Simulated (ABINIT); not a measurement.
BP (F-43m), treated twice.

```xyz
2
Lattice="0.0000 2.2690 2.2690 2.2690 0.0000 2.2690 2.2690 2.2690 0.0000" Properties=species:S:1:pos:R:3 pbc="T T T"
B     0.0000    0.0000    0.0000
P     1.1345    1.1345    1.1345
```

The cell and positions come from the Crystallography Open Database and are kept as given unless a step says otherwise.

The first (ABINIT, G0W0 on PBE, norm-conserving files, 4×4×4 mesh, 17 bands, screening to 87.1 eV, Godby-Needs plasmon pole) moved the gap on the mesh from 1.35 eV to 1.86 eV.

What gap does the second give (ABINIT, self-consistent COHSEX on PBE, norm-conserving files, 4×4×4 mesh, 17 bands, screening to 87.1 eV, static, carried to self-consistency)?

2.55 eV, that is +0.69 eV from the first. The static self-energy lacks the factor Z, and iterating it weakens the screening, so it overshoots.

A denser mesh or path gives a starting gap of 1.26 eV: the GW mesh misses a band edge, so its gaps are not the fundamental one.

The 4×4×4 mesh is coarse for this cell, which bears on the long-range parts of exchange and screening.

Measured cost of this study's runs, whether or not they are used above (ABINIT, PBE, BP, 2 atoms, cutoff 34 Ha), all on 4 MPI ranks of Arm Neoverse V1, shared host:

| run | k-mesh | bands | screening cutoff | frequencies | runs | wall time |
| --- | --- | --- | --- | --- | --- | --- |
| SCF | 8×8×8 | – | – | – | 1 | 4.1 s |
| states at fixed density | 4×4×4 | 21 | – | – | 1 | 2.5 s |
| screening | 4×4×4 | 17 | 3.2 Ha | plasmon pole | 1 | 2.6 s |
| G0W0 self-energy | 4×4×4 | 17 | 3.2 Ha | plasmon pole | 1 | 2.2 s |
| self-consistent COHSEX self-energy, one cycle | 4×4×4 | 17 | 3.2 Ha | – | 5 | 9.7 to 10 s each |
| screening, one cycle | 4×4×4 | 17 | 3.2 Ha | – | 8 | 2 to 2.6 s each |

Each time is that of one step. Some steps read the files of earlier runs, which need not all be listed here.

[Paths, hosts, dates, memory and timing lines, banners, echoed tables and standing remarks are left out of the program output.]

[Logs are printed without paths, hosts, clocks, repeated set-up lines and the standing remarks that a program may print on its own settings, such as how far it seeks lower states.]

[Runs of the session that timed out or met a known fault of the program may be left out.]

[Hosts, paths, dates, database ids (printed as entryN), source tags and the programs' standing remarks are cut or masked in the printed files.]

[G0W0 gaps are taken among the corrected bands and points alone; a level outside them can change the order at an edge.]

[Where the unnamed code stands beside ABINIT at settings called matched, ABINIT's density can come from a denser mesh and the files from another edition; pairs whose starting gaps differed by over 0.03 eV were left out, so agreement reads better than it is.]
